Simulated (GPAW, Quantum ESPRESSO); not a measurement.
The O K edge of atom 3 in Bi2O3 (P-3m1), with 6 Bi at 2.65 Å (octahedral, site symmetry -3m), was computed in 2 ways: full core hole (charged cell) and no core hole. Program and functional: Quantum ESPRESSO XSpectra, LDA, without spin-orbit coupling, Lorentzian half width 0.3 eV up to 4 eV, rising linearly to 2.5 eV at 25 eV; cells of 5 and 15 atoms (the run without a hole in the smaller).

Each run is counted from its own lowest empty level or Fermi level and scaled to a mean of 1 over its first 20 eV. (XSpectra's own axis starts at xe0, in the gap; it has been shifted.)

| E (eV) | run 1 | run 2 |
| --- | --- | --- |
| -2.00 | 0.05 | 0.05 |
| -1.25 | 0.07 | 0.07 |
| -0.50 | 0.12 | 0.12 |
| 0.25 | 0.29 | 0.32 |
| 1.00 | 0.94 | 1.01 |
| 1.75 | 1.57 | 1.17 |
| 2.50 | 2.46 | 1.95 |
| 3.25 | 2.91 | 3.50 |
| 4.00 | 2.00 | 3.08 |
| 4.75 | 1.16 | 2.11 |
| 5.50 | 0.54 | 0.79 |
| 6.25 | 0.33 | 0.47 |
| 7.00 | 0.35 | 0.45 |
| 7.75 | 0.38 | 0.41 |
| 8.50 | 0.35 | 0.35 |
| 9.25 | 0.41 | 0.38 |
| 10.00 | 0.55 | 0.48 |
| 10.75 | 0.71 | 0.58 |
| 11.50 | 0.86 | 0.67 |
| 12.25 | 1.01 | 0.78 |
| 13.00 | 1.12 | 0.87 |
| 13.75 | 1.16 | 0.93 |
| 14.50 | 1.16 | 0.95 |
| 15.25 | 1.10 | 0.92 |
| 16.00 | 1.01 | 0.86 |
| 16.75 | 0.94 | 0.81 |
| 17.50 | 0.90 | 0.78 |
| 18.25 | 0.88 | 0.75 |
| 19.00 | 0.88 | 0.74 |
| 19.75 | 0.88 | 0.74 |
| 20.50 | 0.89 | 0.74 |
| 21.25 | 0.89 | 0.73 |
| 22.00 | 0.87 | 0.73 |
| 22.75 | 0.87 | 0.73 |
| 23.50 | 0.87 | 0.74 |
| 24.25 | 0.88 | 0.75 |
| 25.00 | 0.86 | 0.75 |
| 25.75 | 0.82 | 0.72 |
| 26.50 | 0.75 | 0.66 |
| 27.25 | 0.70 | 0.62 |
| 28.00 | 0.67 | 0.58 |
| 28.75 | 0.66 | 0.57 |
| 29.50 | 0.65 | 0.56 |
| 30.25 | 0.65 | 0.55 |
| 31.00 | 0.65 | 0.55 |
| 31.75 | 0.65 | 0.54 |

Which run is which?

Run 1: full core hole (charged cell) (area from −2 to 6 eV 9.2, main maxima 3.0 eV (3.17) and 14.0 eV (1.17)). Run 2: no core hole (area from −2 to 6 eV 10.7, main maxima 3.3 eV (3.51) and 14.5 eV (0.95)). With each curve scaled to its own mean, the area from −2 to 6 eV with the hole is 9.2 against 10.7, and the centre of weight from −1 to 20 eV moves by +0.8 eV (first and strongest maxima below 20 eV: 3.3 eV (3.51) and 14.5 eV (0.95) without the hole, 3.0 eV (3.17) and 14.0 eV (1.17) with it): the weight at the onset falls, probably as the absorber's own filled states drop away from the neighbours' empty ones and mix less with them.

Wall times in the study that this comes from, which may hold more runs than are used here (LDA, Bi2O3, cutoff 50 Ry), on shared hosts:

| program | run | atoms | k-mesh | core hole | hardware | wall time |
| --- | --- | --- | --- | --- | --- | --- |
| Quantum ESPRESSO's pw.x | SCF | 5 | 8×8×5 | – | 4 MPI ranks of Arm Neoverse V2 | 25 s |
| Quantum ESPRESSO's xspectra.x | a stored spectrum broadened anew | 5 | 7×7×4 | – | 1 thread of Arm Neoverse V2 | 4.4 s |
| Quantum ESPRESSO's pw.x | SCF | 15 | 4×4×4 | FCH | 4 MPI ranks of Arm Neoverse V2 | 2 min |
| Quantum ESPRESSO's xspectra.x | a stored spectrum broadened anew | 15 | 4×4×4 | FCH | 1 thread of Arm Neoverse V2 | 2.2 s |

Each time is that of one step. Some steps read the files of earlier runs, which need not all be listed here.

[Hosts, paths, dates, database ids (printed as entryN), source tags and the programs' standing remarks are cut or masked in the printed files.]

[Lists of maxima count a maximum above −3 eV only where it reaches 4 % of the highest in the window and stands out from its surroundings by 2 % of it (1.5 % where it reaches 55 %); shoulders and weaker maxima are passed over, and of the rest the first, up to two pre-edge ones and the few strongest are named.]

[This study's Quantum ESPRESSO runs used version 7.5.]
